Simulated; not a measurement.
## Where Sr_i (8-fold void) puts its levels in the gap of SrO (Fm-3m)

Wanted: the transition levels of a self-interstitial in SrO (Fm-3m), from a cell of 54 host atoms with 1 Sr put in.

Calculated with an electronic-structure code; place-levels on r2SCAN runs: charge-transition levels and formation energies with image-charge correction and potential alignment at the atomic sites; PAW set soft_1.

## (1) The starting structure

The cell holds 55 atoms: 28 Sr and 27 O. Its edges and angles: a = 10.947 Å, b = 10.947 Å, c = 10.947 Å, α = 60.0°, β = 60.0°, γ = 60.0°. It derives from SrO (space group Fm-3m). Nearest the centre at fractional (0.250, 0.250, 0.917): Sr55 at 0.00 Å, O26 at 2.23 Å, Sr1 at 2.23 Å, Sr11 at 2.23 Å, O20 at 2.23 Å, Sr23 at 2.23 Å, O8 at 2.23 Å, O30 at 2.23 Å.

Coordinates:

```xyz
55
Lattice="0.0000 7.7404 7.7404 7.7404 0.0000 7.7404 7.7404 7.7404 0.0000" Properties=species:S:1:pos:R:3 pbc="T T T"
Sr    2.5801    2.5801    2.5801
O     0.0000    0.0000    0.0000
Sr    5.1603    5.1603    2.5801
O     2.5801    2.5801    0.0000
Sr    7.7404    7.7404    2.5801
O     5.1603    5.1603    0.0000
Sr    5.1603    2.5801    5.1603
O     2.5801    0.0000    2.5801
Sr    7.7404    5.1603    5.1603
O     5.1603    2.5801    2.5801
Sr   10.3205    7.7404    5.1603
O     7.7404    5.1603    2.5801
Sr    7.7404    2.5801    7.7404
O     5.1603    0.0000    5.1603
Sr   10.3205    5.1603    7.7404
O     7.7404    2.5801    5.1603
Sr   12.9007    7.7404    7.7404
O    10.3205    5.1603    5.1603
Sr    2.5801    5.1603    5.1603
O     0.0000    2.5801    2.5801
Sr    5.1603    7.7404    5.1603
O     2.5801    5.1603    2.5801
Sr    7.7404   10.3205    5.1603
O     5.1603    7.7404    2.5801
Sr    5.1603    5.1603    7.7404
O     2.5801    2.5801    5.1603
Sr    7.7404    7.7404    7.7404
O     5.1603    5.1603    5.1603
Sr   10.3205   10.3205    7.7404
O     7.7404    7.7404    5.1603
Sr    7.7404    5.1603   10.3205
O     5.1603    2.5801    7.7404
Sr   10.3205    7.7404   10.3205
O     7.7404    5.1603    7.7404
Sr   12.9007   10.3205   10.3205
O    10.3205    7.7404    7.7404
Sr    2.5801    7.7404    7.7404
O     0.0000    5.1603    5.1603
Sr    5.1603   10.3205    7.7404
O     2.5801    7.7404    5.1603
Sr    7.7404   12.9007    7.7404
O     5.1603   10.3205    5.1603
Sr    5.1603    7.7404   10.3205
O     2.5801    5.1603    7.7404
Sr    7.7404   10.3205   10.3205
O     5.1603    7.7404    7.7404
Sr   10.3205   12.9007   10.3205
O     7.7404   10.3205    7.7404
Sr    7.7404    7.7404   12.9007
O     5.1603    5.1603   10.3205
Sr   10.3205   10.3205   12.9007
O     7.7404    7.7404   10.3205
Sr   12.9007   12.9007   12.9007
O    10.3205   10.3205   10.3205
Sr    9.0305    9.0305    3.8702
```

Screening for the image-charge correction: ε∞ = 3.86, ε0 = 21.43, computed on the host (DFPT, PBEsol, on the r2SCAN cell), and a cell off the functional's own equilibrium shifts the ionic part.

The cell's shortest repeat is 10.9 Å.

## (2) The runs of each charge state

Levels follow from differences of total energies between charge states, each relaxed by itself.

Each atom starts 0.05 Å or so off its site in a random direction: a symmetric start keeps its symmetry, and would miss off-centre moves and Jahn–Teller distortions. Forces are taken at one point at (¼, ¼, ¼). The cell holds 1 electron more than the neutral one, with a uniform background that keeps it neutral on the whole. The electron count is odd, so at least one spin is unpaired; this run locks the moment at 1 μB.

The sampling was tested on the host first: at the k-points planned (1x1x1 shifted 0.25 0.25 0.25) its energy lies 0.003 eV an atom from the dense-mesh value, under the bound of 0.02 eV set for this test; that bounds the host's error, not the defect's.

One of the inputs; charge, spin and start change from state to state.

Contents of qm1_M1.relax/input.yaml:

```yaml
crystal:
  lattice:
    - [0.0, 2.58013597, 2.58013597]
    - [2.58013597, 0.0, 2.58013597]
    - [2.58013597, 2.58013597, 0.0]
  atoms:
    - { symbol: Sr, position: [0.5, 0.5, 0.5] }
    - { symbol: O, position: [0.0, 0.0, 0.0] }
  supercell: [3, 3, 3]
  defects: [{ interstitial: { symbol: Sr, position: [0.25, 0.25, 0.916667] } }]
total_charge: -1
basis:
  ecutwfc: 500
  xc_grid: 2
hamiltonian:
  xc: r2scan
  pseudopotentials: { kind: paw, paw: { folder: soft_1 } }
kpoints:
  mp_grid: { grid: [1, 1, 1], shift: [0.25, 0.25, 0.25] }
magnetization:
  spin_polarized: true
  initial_magnetization: 1
  spin_locking: { lock_magnetization: hard }
scf:
  occupations: { method: fixed }
  max_iter: 80
output:
  forces: true
  charged_corrections: { epsilon: 3.86, static_epsilon: 21.43 }
relax:
  f_tol: 0.02
  max_steps: 80
  random_displacement: { amplitude: 0.05, seed: 9650 }
checkpoint:
  write: "../qm1_M1.relax.run"
  compress: false
  write_wavefunctions: true
  write_every: 100000
```

Run with:

```
dft run input.yaml --threads 8 --pin off --max-ram 15073MiB --backend cpu --events-out ev --progress --plain --runs-dir out
```

The relaxed structure is kept and the sampling changed to a 2×2×2 shifted mesh.

The run of this state that the levels use, under r2SCAN:

Contents of qm1_M1.point/input.yaml:

```yaml
crystal:
  checkpoint: "../qm1_M1.relax.run"
  host: checkpoint
total_charge: -1
basis:
  ecutwfc: 500
  xc_grid: 2
hamiltonian:
  xc: r2scan
  pseudopotentials: { kind: paw, paw: { folder: soft_1 } }
kpoints:
  mp_grid: { grid: [2, 2, 2], shift: [0.5, 0.5, 0.5] }
magnetization:
  spin_polarized: true
  initial_magnetization: 1
  spin_locking: { lock_magnetization: hard }
scf:
  occupations: { method: fermi_dirac, width: 0.01 }
  max_iter: 80
output:
  forces: true
  eigenvalues: true
  charged_corrections:
    epsilon: 3.86
    static_epsilon: 21.43
    defect_position: [0.25, 0.25, 0.916667]
  eigenstates: { localisation: true }
  populations: true
  efg: {}
checkpoint:
  read: "../qm1_M1.relax.run"
  write: "../qm1_M1.point.run"
  compress: false
  write_wavefunctions: false
  write_every: 100000
```

Relaxations under r2SCAN at one point at (¼, ¼, ¼); times on 8 threads of Arm Neoverse N1, shared host:

| charge | moment (μB) | occupations | outcome | steps | largest displacement against the far atoms (Å) | time |
| --- | --- | --- | --- | --- | --- | --- |
| −1 | 1 | fixed | converged | 9 | 0.45 | 9.3 min |
| 0 | 0 | fixed | converged | 9 | 0.47 | 4.6 min |
| +1 | 1 | fixed | converged | 10 | 0.47 | 9.1 min |
| +2 | 0 | fixed | converged | 7 | 0.48 | 3.5 min |
| 0 | 2 | fixed | converged | 7 | 0.46 | 7.7 min |

Single points under r2SCAN at a 2×2×2 shifted mesh; times on 8 threads of Arm Neoverse N1, shared host:

| charge | moment (μB) | occupations | outcome | time |
| --- | --- | --- | --- | --- |
| −1 | 1 | fermi-dirac | converged | 6 min |
| 0 | 0 | fermi-dirac | converged | 2.5 min |
| +1 | 1 | fermi-dirac | converged | 5.2 min |
| +2 | 0 | fermi-dirac | converged | 2.4 min |
| 0 | 2 | fermi-dirac | converged | 7.1 min |

Distances (Å) from Sr55 to the nearest atoms after relaxation with r2SCAN:

| charge | moment (μB) | 1. | 2. | 3. | 4. | 5. | 6. |
| --- | --- | --- | --- | --- | --- | --- | --- |
| −1 | 1 | O 2.33 | O 2.33 | O 2.34 | O 2.35 | Sr 2.66 | Sr 2.67 |
| 0 | 0 | O 2.32 | O 2.32 | O 2.33 | O 2.33 | Sr 2.67 | Sr 2.68 |
| 0 | 2 | O 2.31 | O 2.31 | O 2.31 | O 2.32 | Sr 2.68 | Sr 2.69 |
| +1 | 1 | O 2.29 | O 2.29 | O 2.29 | O 2.30 | Sr 2.70 | Sr 2.70 |
| +2 | 0 | O 2.27 | O 2.27 | O 2.27 | O 2.27 | Sr 2.71 | Sr 2.72 |

## (3) Placing the levels, r2SCAN

A charged cell interacts with its images and the background, and its potential has another zero than the host's. place-levels removes the first by a point-charge model, screened by the static dielectric constant since the ions have relaxed around the charge, and the second by comparing potentials at atoms far from the defect.

The host is a run of the defect-free crystal in the same cutoffs, grids and k-points, so that basis and sampling errors cancel in part in the differences. Its band edges come from a run of the primitive cell that searches the zone for them. Chemical potentials are energies per atom of Sr (fcc), run with the same functional and cutoff.

Contents of levels.point.yaml:

```yaml
host:
  run: host.point.run
  levels_from: { run: edges.point.run }
states: [qm1_M1.point.run, q0.point.run, qp1_M1.point.run, qp2.point.run, q0_M2.point.run]
geometry_from:
  qm1_M1.point.run: qm1_M1.relax.run
  q0.point.run: q0.relax.run
  qp1_M1.point.run: qp1_M1.relax.run
  qp2.point.run: qp2.relax.run
  q0_M2.point.run: q0_M2.relax.run
chemical_potentials:
  Sr:
    energy: -3555.131429
    dataset: "<sha256 of the dataset>"
epsilon: 3.86
static_epsilon: 21.43
vertical:
  - { from: qm1_M1.point.run, to: qm1_M1.point_neutral.run }
  - { from: qp1_M1.point.run, to: qp1_M1.point_neutral.run }
  - { from: qp2.point.run, to: qp2.point_neutral.run }
```

Run with:

```
dft place-levels levels.point.yaml -- --threads 8 --pin off --max-ram 15073MiB
```

Numbers of over 12 decimals in the logs are rounded to 6 here.

Log:

```text
[... repeated set-up lines and file paths are left out, and long positions are rounded to six places ...]
(+2/+1) 3.663 eV above the valence edge, 0.136 eV under the conduction edge
(+1/0) 3.816 eV above the valence edge, in the conduction band; not on the lower envelope
(0/-1) 3.804 eV above the valence edge (+4.154 eV without the band-filling correction), in the conduction band; not on the lower envelope
(+1/-1) 3.810 eV above the valence edge (+3.985 eV without the band-filling correction), in the conduction band: charges between them are lowest nowhere
formation energy of charge +2: +0.047 eV with the Fermi level at the valence edge
formation energy of charge +1: +3.710 eV with the Fermi level at the valence edge
formation energy of charge 0: +7.526 eV with the Fermi level at the valence edge
formation energy of charge -1: +11.331 eV with the Fermi level at the valence edge
vertical -1 to 0: no energy, since no alignment is typed
  the change from vertical[0].from (qm1_M1.point.run) to vertical[0].to (qm1_M1.point_neutral.run): by its potential at epsilon 3.86 it stands at 0.209 0.211 0.874, with an rms radius of about 4.3 Å (2.5 2.5 2.5 Å across the planes of the cell's vectors); [...]
vertical +1 to 0: no energy, since no alignment is typed
  the change from vertical[1].from (qp1_M1.point.run) to vertical[1].to (qp1_M1.point_neutral.run): by its potential at epsilon 3.86 it stands at 0.185 0.186 0.842, with an rms radius of about 5.3 Å (3.0 3.0 3.0 Å across the planes of the cell's vectors); [...]
vertical +2 to 0: no energy, since no alignment is typed
  the change from vertical[2].from (qp2.point.run) to vertical[2].to (qp2.point_neutral.run): by its potential at epsilon 3.86 it stands at 0.161 0.161 0.828, with an rms radius of about 5.5 Å (3.2 3.2 3.2 Å across the planes of the cell's vectors); [...]
  edges by r2scan of host.levels_from (edges.point.run), its mesh sampled to repeats of 32.84 Å (the valence edge +0.086 eV and the conduction edge -0.223 eV from those of the host's own run), gap 3.799 eV; the host is sampled to repeats of 21.89 Å
  the defect's cells are sampled to repeats of 21.89 Å, like sampling
  charge +2: -115001.0634 eV with its correction of +1.323 eV, at epsilon 21.43, aligned at sites: +0.4627 eV, mean over 22 atomic sites at or beyond 5.47 Å from the defect at [0.2500, 0.2500, 0.9167], with +0.000000 for the charge's moments and without [...]
  charge +1: -114989.8842 eV with its correction of +0.594 eV, at epsilon 21.43, aligned at sites: +0.4941 eV, mean over 22 atomic sites at or beyond 5.47 Å from the defect at [0.2500, 0.2500, 0.9167], with +0.000000 for the charge's moments and without [...]
  charge 0: +0.000 eV for its dipole among its images, +0.000 omitted
  charge -1: -114966.8825 eV with its correction of -0.418 eV, at epsilon 21.43, aligned at sites: +0.5174 eV, mean over 22 atomic sites at or beyond 5.47 Å from the defect at [0.2500, 0.2500, 0.9167], with +0.000000 for the charge's moments and without [...]
  charge 0: states[4] (q0_M2.point.run) stands 0.231 eV higher, with a moment of 2.00 μB against 0.00
  states[4] (q0_M2.point.run): levels filled in part (TS 0.005 eV): its energy is of no whole electron's
  of states[3] (qp2.point.run): how wide its charge is, is not read beside other atoms or cores, and a band state would take no correction. [...]
  of states[2] (qp1_M1.point.run): how wide its charge is, is not read beside other atoms or cores, and a band state would take no correction. [...]
  of states[1] (q0.point.run): its alignment with the host at atomic sites is doubtful: the mean over the far sites moves by -0.1274 eV from their farther parts to their nearer, more than 0.05 eV. [...]
  of states[0] (qm1_M1.point.run): it parts from the run at its places by a charge that spreads by about 2.5 Å along one vector (1.5 Å or more is wide), by its potential at epsilon 3.86, taken for that of held ions (one typed too small widens it), where the [...]
  of states[4] (q0_M2.point.run): its alignment with the host at atomic sites is doubtful: the mean over the far sites moves by -0.1081 eV from their farther parts to their nearer, more than 0.05 eV. [...]
  of vertical[0].from (qm1_M1.point.run): its displacements don't fall off away from the defect: farther atoms stand 0.014 Å off the host's places. [...]
  of vertical[0].to (qm1_M1.point_neutral.run): its displacements don't fall off away from the defect: farther atoms stand 0.014 Å off the host's places. [...]
  of vertical[1].from (qp1_M1.point.run): its displacements don't fall off away from the defect: farther atoms stand 0.014 Å off the host's places. [...]
  of vertical[1].to (qp1_M1.point_neutral.run): its displacements don't fall off away from the defect: farther atoms stand 0.014 Å off the host's places. [...]
  of vertical[2].from (qp2.point.run): its displacements don't fall off away from the defect: farther atoms stand 0.011 Å off the host's places. [...]
  vertical[2].to (qp2.point_neutral.run): levels filled in part (TS 0.007 eV): its energy is of no whole electron's
  of vertical[2].to (qp2.point_neutral.run): its displacements don't fall off away from the defect: farther atoms stand 0.011 Å off the host's places. [...]
```

The job ended after 1.1 s (8 threads of Arm Neoverse N1, shared host).

Under r2SCAN the gap is 3.80 eV, (+2/+1) 3.66, (+1/0) 3.82 (outside the gap), (0/−1) 3.80 (outside the gap) (with band filling) eV.

Levels between the charges placed, in eV above the valence top:

|  | gap (eV) | (+2/+1) | (+1/0) | (0/−1) |
| --- | --- | --- | --- | --- |
| r2SCAN | 3.80 | 3.66 | 3.82 | 3.80 |

Corrections by state:

| charge | moment (μB) | image terms and alignment (eV) | band filling (eV) | ε used | over the lowest of its charge, as the program ranks them, band filling apart (eV) |
| --- | --- | --- | --- | --- | --- |
| +2 | 0.0 | 1.323 | - | 21.43 | 0.000 |
| +1 | 1.0 | 0.594 | - | 21.43 | 0.000 |
| 0 | 0.0 | 0.000 | - | - | 0.000 |
| −1 | 1.0 | -0.418 | -0.349 | 21.43 | 0.000 |
| 0 | 2.0 | 0.000 | - | - | 0.231 |

The charged structures listed were also run neutral, and place-levels reads from each pair, by the potential or the spins, how wide the charge is by which they differ; that can be the carrier of either run.

| charge | rms radius (Å) | spread where it is widest against the cell (Å) | wide from (Å) | reading |
| --- | --- | --- | --- | --- |
| +2 | 5.5 | 3.17 | 1.55 | wide |
| +1 | 5.3 | 3.05 | 1.55 | wide |
| −1 | 4.3 | 2.51 | 1.55 | wide |

The neutral runs of these pairs need not share the spin of the lowest neutral state, and very wide values only mean spread over the cell.

From the program's caveats on the states, each cut to its opening words:

- charge +2, +1 (1 μB): how wide its charge is, is not read beside other atoms or cores, and a band state would take no correction
- charge +2: its alignment with the host at atomic sites is doubtful: the mean over the far sites moves by -0.0975 eV from their farther parts to their nearer, more than [...]
- charge +2: its displacements don't fall off away from the defect: farther atoms stand 0.011 Å off the host's places
- charge +1 (1 μB): its alignment with the host at atomic sites is doubtful: the mean over the far sites moves by -0.1158 eV from their farther parts to their nearer, more than [...]
- charge +1 (1 μB), −1 (1 μB): its displacements don't fall off away from the defect: farther atoms stand 0.014 Å off the host's places
- charge +1 (1 μB): its moments are held at its close (magnetization.spin_locking), by a field of 0.014 eV a Bohr magneton, and its energy and levels are of the state that this [...]
- charge +1 (1 μB), −1 (1 μB), 0 (2 μB): flagged: stability check not made
- charge 0: its alignment with the host at atomic sites is doubtful: the mean over the far sites moves by -0.1274 eV from their farther parts to their nearer, more than [...]
- charge 0: its displacements don't fall off away from the defect: farther atoms stand 0.022 Å off the host's places
- charge −1 (1 μB): it parts from the run at its places by a charge that spreads by about 2.5 Å along one vector (1.5 Å or more is wide), by its potential at epsilon 3.86, taken [...]
- charge −1 (1 μB): a band-filling correction moves a carrier to the host's band edge, which changes its energy by -0.349 eV
- charge −1 (1 μB): its alignment with the host at atomic sites is doubtful: the mean over the far sites moves by -0.1239 eV from their farther parts to their nearer, more than [...]
- charge −1 (1 μB): the host's ions (past the first shell or, of a walk that freed a part, those that it held) aren't shown at rest: they stand up to 0.073 Å off their sites, 1.38 [...]
- charge −1 (1 μB): its moments are held at its close (magnetization.spin_locking), by a field of 0.119 eV a Bohr magneton, and its energy and levels are of the state that this [...]

The host's formation energy from the elements is -2.976 eV per atom; it sets how far the chemical potentials can move.

Limit set by the element alone; other compounds of these elements are not counted. Chemical potentials from the elements' reference states: O 0.00 eV, Sr -5.95 eV. Formation energy by charge state (O-rich; gap 3.80 eV):

| charge | at valence top (eV) | at conduction bottom (eV) | correction included (eV) |
| --- | --- | --- | --- |
| +2 | 6.00 | 13.60 | 1.32 |
| +1 | 9.66 | 13.46 | 0.59 |
| 0 | 13.48 | 13.48 | 0.00 |
| −1 | 17.28 | 13.48 | -0.77 |

```tsv
Fermi level (eV)	lowest formation energy (eV)
0.00	6.00
0.35	6.69
0.69	7.38
1.04	8.07
1.38	8.76
1.73	9.45
2.07	10.14
2.42	10.84
2.76	11.53
3.11	12.22
3.45	12.91
3.80	13.46
```

Limit set by the element alone; other compounds of these elements are not counted. Chemical potentials from the elements' reference states: Sr 0.00 eV, O -5.95 eV. Formation energies (Sr-rich), with the Fermi level at the valence top and at the conduction bottom (gap 3.80 eV):

| charge | at valence top (eV) | at conduction bottom (eV) | correction included (eV) |
| --- | --- | --- | --- |
| +2 | 0.05 | 7.64 | 1.32 |
| +1 | 3.71 | 7.51 | 0.59 |
| 0 | 7.53 | 7.53 | 0.00 |
| −1 | 11.33 | 7.53 | -0.77 |

| Fermi level (eV) | lowest formation energy (eV) |
| --- | --- |
| 0.00 | 0.05 |
| 0.35 | 0.74 |
| 0.69 | 1.43 |
| 1.04 | 2.12 |
| 1.38 | 2.81 |
| 1.73 | 3.50 |
| 2.07 | 4.19 |
| 2.42 | 4.88 |
| 2.76 | 5.57 |
| 3.11 | 6.26 |
| 3.45 | 6.95 |
| 3.80 | 7.51 |

[end of part 1 of 2]

[Logs are printed without paths, hosts, clocks, repeated set-up lines and the standing remarks that a program may print on its own settings, such as how far it seeks lower states.]

[Hosts, paths, dates, database ids (printed as entryN), source tags and the programs' standing remarks are cut or masked in the printed files.]

[Where a table of states has a column of steps, it counts the stored structures, which are thinned; the runs took as many ionic steps or more.]

[A defect's name tells the site on which it was built; relaxed atoms can leave that site.]

[For some hosts the program warned that the k-mesh of the response run may be too coarse for force constants and the static dielectric constant; such warnings are not shown here.]
